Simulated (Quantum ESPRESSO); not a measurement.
# Bands by layer and vacuum level of monolayer H-MoTe2, strain +4 %, part 2 of 4

Aim: the bands that angle-resolved photoemission would see on monolayer H-MoTe2, strain +4 %, and the vacuum level. Spin–orbit coupling is left out of the bands unless a step names it.

Quantum ESPRESSO 7.5; DFT, PBEsol, plane waves, ultrasoft GBRV pseudopotentials, scalar-relativistic.

So far: Set-up; Projected DOS and spectra.

### 3. Relaxation

System of this step: Te2Mo. The cell holds 3 atoms: 2 Te and 1 Mo. Cell: a = 3.659 Å, b = 3.659 Å, c = 18.605 Å, α = 90.0°, β = 90.0°, γ = 120.0°. It derives from Te2Mo. How the cell was made: sheets cut from a layered crystal; 1 sheet; biaxial strain (%): 4. Regions: L1, 1 atom (1 Te); L2, 1 atom (1 Mo); L3, 1 atom (1 Te). Vacuum lies along c.

Levels and vacuum steps follow bond lengths, so the atoms are relaxed first. A dispersion term is on.

relax.in

```
&control
  calculation = 'relax'
  prefix = 'pes'
  outdir = './tmp'
  pseudo_dir = './pp'
  tprnfor = .true.
  nstep = 45
  forc_conv_thr = 0.00117
/
&system
  ibrav = 0
  nat = 3
  ntyp = 2
  ecutwfc = 40.0
  ecutrho = 200.0
  occupations = 'smearing'
  nbnd = 21
  smearing = 'fd'
  degauss = 0.00147
  vdw_corr = 'dft-d3'
  dftd3_version = 4
/
&electrons
  conv_thr = 1.8e-08
  mixing_beta = 0.3
  electron_maxstep = 120
  mixing_mode = 'local-TF'
/
&ions
/
ATOMIC_SPECIES
Te 127.6000 te_pbesol_v1.uspp.F.UPF
Mo 95.9500 mo_pbesol_v1.uspp.F.UPF
CELL_PARAMETERS angstrom
 3.658928000 0.000000000 0.000000000
 -1.829464000 3.168724599 0.000000000
 0.000000000 0.000000000 18.605188800
ATOMIC_POSITIONS crystal
Te 0.666666667 0.333333333 0.596886649
Mo 0.333333333 0.666666667 0.500000000
Te 0.666666667 0.333333333 0.403113351
K_POINTS automatic
6 6 1 0 0 0
```

On the command line:

```bash
$ OMP_NUM_THREADS=1 mpirun -n 4 pw.x -nk 4 -in relax.in > relax.out
```

What it wrote:

```text
[banner, memory and clock lines left out]
Program PWSCF v.7.5 starts

          URL

     Message from routine setup:
     using ibrav=0 with symmetry is DISCOURAGED, use correct ibrav instead

     G-vector sticks info

     bravais-lattice index     =            0
     lattice parameter (alat)  =       6.9144  a.u.
     unit-cell volume          =    1455.6905 (a.u.)^3
     number of atoms/cell      =            3
     number of atomic types    =            2
     number of electrons       =        26.00
     number of Kohn-Sham states=           21
     kinetic-energy cutoff     =      40.0000  Ry
     charge density cutoff     =     200.0000  Ry
     scf convergence threshold =      1.8E-08
     mixing beta               =       0.3000
     number of iterations used =            8  local-TF  mixing
     energy convergence thresh.=      1.0E-04
     force convergence thresh. =      1.2E-03
     Exchange-correlation= SLA  PW   PSX  PSC
                           (   1   4  10   8   0   0   0)
     nstep                     =           45

     celldm(1)=   6.914372  celldm(2)=   0.000000  celldm(3)=   0.000000
     celldm(4)=   0.000000  celldm(5)=   0.000000  celldm(6)=   0.000000

     crystal axes: (cart. coord. in units of alat)
               a(1) = (   1.000000   0.000000   0.000000 )
               a(2) = (  -0.500000   0.866025   0.000000 )
               a(3) = (   0.000000   0.000000   5.084874 )

     reciprocal axes: (cart. coord. in units 2 pi/alat)
               b(1) = (  1.000000  0.577350 -0.000000 )
               b(2) = (  0.000000  1.154701  0.000000 )
               b(3) = (  0.000000 -0.000000  0.196662 )

     PseudoPot. # 1 for Te read from file:
     ./pp/te_pbesol_v1.uspp.F.UPF
     Pseudo is Ultrasoft + core correction, Zval =  6.0
     Generated by new atomic code, or converted to UPF format
     Using radial grid of  891 points,  5 beta functions with:
                l(1) =   0
                l(2) =   0
                l(3) =   1
                l(4) =   1
                l(5) =   2
     Q(r) pseudized with  6 coefficients,  rinner =    1.800   1.800   1.800
                                                       1.800   1.800

     PseudoPot. # 2 for Mo read from file:
     ./pp/mo_pbesol_v1.uspp.F.UPF
     Pseudo is Ultrasoft + core correction, Zval = 14.0
     Generated by new atomic code, or converted to UPF format
     Using radial grid of  889 points,  6 beta functions with:
                l(1) =   0
                l(2) =   0
                l(3) =   1
                l(4) =   1
                l(5) =   2
                l(6) =   2
     Q(r) pseudized with  6 coefficients,  rinner =    1.000   1.000   1.000
                                                       1.000   1.000

     atomic species   valence    mass     pseudopotential
     Te                6.00   127.60000     Te( 1.00)
     Mo               14.00    95.95000     Mo( 1.00)

     12 Sym. Ops. (no inversion) found

   Cartesian axes

     site n.     atom                  positions (alat units)
         1        Te     tau(   1) = (   0.5000000   0.2886751   3.0350936  )
         2        Mo     tau(   2) = (  -0.0000000   0.5773503   2.5424371  )
         3        Te     tau(   3) = (   0.5000000   0.2886751   2.0497807  )

     DFT-D3 Dispersion Correction (3-body terms):
       Reference C6 values for interpolation:

         atom   Coordination number   C6
         Mo         0.000          1691.79
         Mo         1.942          1004.01
         Mo        11.056           674.22
         Te         0.000           851.07
         Te         0.981           850.20
         Te         1.964           837.16

       Values used:

         atom   Coordination number  R0_AB[au]  C6      C8
         Te         4.070            3.676    837.16  84978.05
         Mo         6.849            3.547    674.22  77634.20
         Te         4.070            3.676    837.16  84978.05

         Molecular C6 ( Ry / a.u.^6 ) =      7025.83

     number of k points=     7  Fermi-Dirac smearing, width (Ry)=  0.0015
                       cart. coord. in units 2pi/alat
        k(    1) = (   0.0000000   0.0000000   0.0000000), wk =   0.0555556
        k(    2) = (   0.0000000   0.1924501   0.0000000), wk =   0.3333333
        k(    3) = (   0.0000000   0.3849002   0.0000000), wk =   0.3333333
        k(    4) = (   0.0000000  -0.5773503   0.0000000), wk =   0.1666667
        k(    5) = (   0.1666667   0.2886751   0.0000000), wk =   0.3333333
        k(    6) = (   0.1666667   0.4811252   0.0000000), wk =   0.6666667
        k(    7) = (   0.3333333   0.5773503   0.0000000), wk =   0.1111111

     Dense  grid:    69615 G-vectors     FFT dimensions: (  32,  32, 160)

     Smooth grid:    49545 G-vectors     FFT dimensions: (  27,  27, 144)

     Initial potential from superposition of free atoms

     starting charge      25.9986, renormalised to      26.0000

     negative rho (up, down):  2.387E-03 0.000E+00
     Starting wfcs are   21 randomized atomic wfcs

     per-process dynamical memory:    54.3 Mb

     Self-consistent Calculation

     iteration #  1     ecut=    40.00 Ry     beta= 0.30
     Davidson diagonalization with overlap
     ethr =  1.00E-02,  avg # of iterations =  5.9

     negative rho (up, down):  1.237E-03 0.000E+00

     total energy              =    -192.32952767 Ry
     estimated scf accuracy    <       0.45956602 Ry

     iteration #  2     ecut=    40.00 Ry     beta= 0.30
     Davidson diagonalization with overlap
     ethr =  1.77E-03,  avg # of iterations =  1.0

     negative rho (up, down):  3.888E-04 0.000E+00

     total energy              =    -192.31481057 Ry
     estimated scf accuracy    <       0.16582270 Ry

     iteration #  3     ecut=    40.00 Ry     beta= 0.30
     Davidson diagonalization with overlap
     ethr =  6.38E-04,  avg # of iterations =  2.3

     negative rho (up, down):  7.901E-05 0.000E+00

     total energy              =    -192.31399808 Ry
     estimated scf accuracy    <       0.03237573 Ry

     iteration #  4     ecut=    40.00 Ry     beta= 0.30
     Davidson diagonalization with overlap
     ethr =  1.25E-04,  avg # of iterations =  6.3

     negative rho (up, down):  2.667E-05 0.000E+00

     total energy              =    -192.31419182 Ry
     estimated scf accuracy    <       0.00677698 Ry

     iteration #  5     ecut=    40.00 Ry     beta= 0.30
     Davidson diagonalization with overlap
     ethr =  2.61E-05,  avg # of iterations =  5.3

     negative rho (up, down):  3.466E-05 0.000E+00

     total energy              =    -192.31426304 Ry
[...]
k = 0.1667 0.4811 0.0000 (  6248 PWs)   bands (ev):

[...]
k = 0.3333 0.5774 0.0000 (  6213 PWs)   bands (ev):

[...]
3.9117   5.0023   5.3414   7.5249   8.3623

     the Fermi energy is     0.4495 ev

!    total energy              =    -192.31810292 Ry
[...]
smearing contrib. (-TS)   =      -0.00000000 Ry
     internal energy E=F+TS    =    -192.31810292 Ry

     The total energy is F=E-TS. E is the sum of the following terms:
     one-electron contribution =    -736.58651033 Ry
     hartree contribution      =     369.42562913 Ry
     xc contribution           =     -47.91048080 Ry
     ewald contribution        =     222.82295475 Ry
     DFT-D3 Dispersion         =      -0.06969567 Ry

     convergence has been achieved in  11 iterations

[...]
Forces acting on atoms (cartesian axes, Ry/au):

     atom    1 type  1   force =     0.00000000    0.00000000    0.00056141
     atom    2 type  2   force =     0.00000000    0.00000000    0.00000000
     atom    3 type  1   force =     0.00000000    0.00000000   -0.00056141

     Total force =     0.000794     Total SCF correction =     0.000026
     Energy error            =      6.3E-04 Ry
     Gradient error          =      5.6E-04 Ry/Bohr

     number of scf cycles    =   4
     number of bfgs steps    =   3

     energy             old  =    -192.3174749876 Ry
     energy             new  =    -192.3181029188 Ry

     CASE: energy            _new < energy            _old

     new trust radius        =       0.0019745801 bohr
     new conv_thr            =       0.0000000002 Ry

ATOMIC_POSITIONS (crystal)
Te               0.6666666670        0.3333333330        0.5937942336
Mo               0.3333333330        0.6666666670        0.5000000000
Te               0.6666666670        0.3333333330        0.4062057664

     XML data file
     NEW-OLD atomic charge density approx. for the potential

[...]
per-process dynamical memory:    81.7 Mb

     Self-consistent Calculation

     iteration #  1     ecut=    40.00 Ry     beta= 0.30
[...]
Threshold (ethr) on eigenvalues was too large:
     Diagonalizing with lowered threshold

     Davidson diagonalization with overlap
     ethr =  1.95E-09,  avg # of iterations =  4.0

[...]
total energy              =    -192.31810401 Ry
     estimated scf accuracy    <       0.00000047 Ry

     iteration #  2     ecut=    40.00 Ry     beta= 0.30
     Davidson diagonalization with overlap
     ethr =  1.79E-09,  avg # of iterations =  1.0

     negative rho (up, down):  2.423E-03 0.000E+00

     total energy              =    -192.31810399 Ry
     estimated scf accuracy    <       0.00000015 Ry

     iteration #  3     ecut=    40.00 Ry     beta= 0.30
     Davidson diagonalization with overlap
     ethr =  5.62E-10,  avg # of iterations =  1.7

     negative rho (up, down):  2.420E-03 0.000E+00

     total energy              =    -192.31810399 Ry
     estimated scf accuracy    <       0.00000003 Ry

     iteration #  4     ecut=    40.00 Ry     beta= 0.30
     Davidson diagonalization with overlap
     ethr =  1.01E-10,  avg # of iterations =  2.0

     negative rho (up, down):  2.420E-03 0.000E+00

     total energy              =    -192.31810399 Ry
     estimated scf accuracy    <          2.8E-09 Ry

     iteration #  5     ecut=    40.00 Ry     beta= 0.30
     Davidson diagonalization with overlap
     ethr =  1.06E-11,  avg # of iterations =  2.0

     negative rho (up, down):  2.419E-03 0.000E+00

     total energy              =    -192.31810399 Ry
     estimated scf accuracy    <          1.2E-09 Ry

     iteration #  6     ecut=    40.00 Ry     beta= 0.30
     Davidson diagonalization with overlap
     ethr =  4.79E-12,  avg # of iterations =  1.0

     negative rho (up, down):  2.419E-03 0.000E+00

     total energy              =    -192.31810399 Ry
     estimated scf accuracy    <          5.9E-10 Ry

     iteration #  7     ecut=    40.00 Ry     beta= 0.30
     Davidson diagonalization with overlap
     ethr =  2.25E-12,  avg # of iterations =  1.4

     negative rho (up, down):  2.421E-03 0.000E+00

     total energy              =    -192.31810399 Ry
     estimated scf accuracy    <          3.5E-10 Ry

     iteration #  8     ecut=    40.00 Ry     beta= 0.30
     Davidson diagonalization with overlap
     ethr =  1.34E-12,  avg # of iterations =  2.0

     negative rho (up, down):  2.425E-03 0.000E+00

     End of self-consistent calculation

          k = 0.0000 0.0000 0.0000 (  6089 PWs)   bands (ev):

[...]
3.1812   4.1775   4.7065   5.0715   5.8275

          k = 0.0000 0.1925 0.0000 (  6176 PWs)   bands (ev):

[...]
3.1984   4.6339   5.1246   5.6303   6.8158

          k = 0.0000 0.3849 0.0000 (  6228 PWs)   bands (ev):

[...]
3.5799   5.3183   5.8405   6.1187   6.5417

          k = 0.0000-0.5774 0.0000 (  6202 PWs)   bands (ev):

   -60.6050 -34.7853 -34.7186 -34.7061 -10.6641 -10.1927  -5.0514  -4.0857
    -3.2073  -2.2933  -1.2350  -0.5730  -0.5479   1.2765   1.6011   3.2995
     3.6839   3.9564   5.9559   6.5354   6.8777

          k = 0.1667 0.2887 0.0000 (  6227 PWs)   bands (ev):

   -60.6071 -34.7488 -34.7150 -34.7131 -11.4102 -10.6474  -3.9677  -3.2761
    -2.8090  -2.3125  -1.5210  -0.5867  -0.5213   1.5002   1.7766   1.9905
     3.4900   5.4012   5.9050   6.3638   6.9683

          k = 0.1667 0.4811 0.0000 (  6248 PWs)   bands (ev):

   -60.6050 -34.7745 -34.7295 -34.7062 -10.6924 -10.1958  -4.5824  -3.9259
    -3.1332  -2.5083  -2.0140  -1.1400  -0.3032   1.3394   1.7040   2.5007
     3.5974   4.8599   6.8312   6.9076   7.2596

          k = 0.3333 0.5774 0.0000 (  6213 PWs)   bands (ev):

   -60.6043 -34.7656 -34.7519 -34.7038 -10.4243 -10.0181  -4.2099  -4.0829
    -3.5624  -2.8750  -2.5993  -1.3995   0.0335   0.8630   2.1509   2.4024
     3.9097   5.0026   5.3386   7.5234   8.3610

     the Fermi energy is     0.4485 ev

!    total energy              =    -192.31810399 Ry
     estimated scf accuracy    <          9.1E-11 Ry
     smearing contrib. (-TS)   =      -0.00000000 Ry
     internal energy E=F+TS    =    -192.31810399 Ry

     The total energy is F=E-TS. E is the sum of the following terms:
     one-electron contribution =    -736.38947750 Ry
     hartree contribution      =     369.32782642 Ry
     xc contribution           =     -47.90903239 Ry
     ewald contribution        =     222.72226247 Ry
     DFT-D3 Dispersion         =      -0.06968298 Ry

     convergence has been achieved in   8 iterations

     negative rho (up, down):  2.425E-03 0.000E+00

     Forces acting on atoms (cartesian axes, Ry/au):

     atom    1 type  1   force =    -0.00000000    0.00000000   -0.00002015
     atom    2 type  2   force =     0.00000000    0.00000000    0.00000000
     atom    3 type  1   force =     0.00000000   -0.00000000    0.00002015

     Total force =     0.000029     Total SCF correction =     0.000005
     SCF correction compared to forces is large: reduce conv_thr to get better values
     Energy error            =      1.1E-06 Ry
     Gradient error          =      2.0E-05 Ry/Bohr

     bfgs converged in   5 scf cycles and   4 bfgs steps
     (criteria: energy <  1.0E-04 Ry, force <  1.2E-03 Ry/Bohr)

     End of BFGS Geometry Optimization

     Final energy             =    -192.3181039908 Ry

     File ./tmp/pes.bfgs deleted, as requested
Begin final coordinates

ATOMIC_POSITIONS (crystal)
Te               0.6666666670        0.3333333330        0.5937942336
Mo               0.3333333330        0.6666666670        0.5000000000
Te               0.6666666670        0.3333333330        0.4062057664
End final coordinates

     XML data file, charge density, pseudopotentials, collected wavefunctions

                                        0.00s GPU  (     358 calls)
```

The job ended after 79 s (4 MPI ranks of Intel Xeon at 2.70GHz, shared host; 5.2 min of CPU time).

The steps of the relaxation:

| step | energy less that of the first step (eV) | largest force (eV/Å) |
| --- | --- | --- |
| 1 | 0.0000 | 0.7590 |
| 2 | -0.0207 | 0.5649 |
| 3 | -0.0363 | 0.3416 |
| 4 | -0.0449 | 0.0144 |
| 5 | -0.0449 | 0.0005 |

The atoms that moved most (Å):

| atom | dx | dy | dz | length |
| --- | --- | --- | --- | --- |
| Te1 | 0.000 | 0.000 | -0.058 | 0.058 |
| Te3 | 0.000 | 0.000 | 0.058 | 0.058 |

The relaxed structure:

```xyz
3
Lattice="3.6589 0.0000 0.0000 -1.8295 3.1687 0.0000 0.0000 0.0000 18.6052" Properties=species:S:1:pos:R:3
Te    1.8295    1.0562   11.0477
Mo    0.0000    2.1125    9.3026
Te    1.8295    1.0562    7.5575
```

A gap read on the k-mesh alone can miss the band edges.

Numbers from this step:

* free energy: -2616.6211 eV
* Fermi energy: 0.4485 eV
* gap on the k-mesh: 0.8296 eV

The relaxation ends 15 meV an atom lower, with a largest force of 5.2e-4 eV/Å.

(Part 2 of 4 ends here.)

[Logs are printed without paths, hosts, clocks, repeated set-up lines and the standing remarks that a program may print on its own settings, such as how far it seeks lower states.]

[Hosts, paths, dates, database ids (printed as entryN), source tags and the programs' standing remarks are cut or masked in the printed files.]

[Maps of the electrostatic potential energy from the unnamed code leave out the sawtooth potential of an applied field or a dipole correction, so their vacuum need not be flat; work functions include it.]
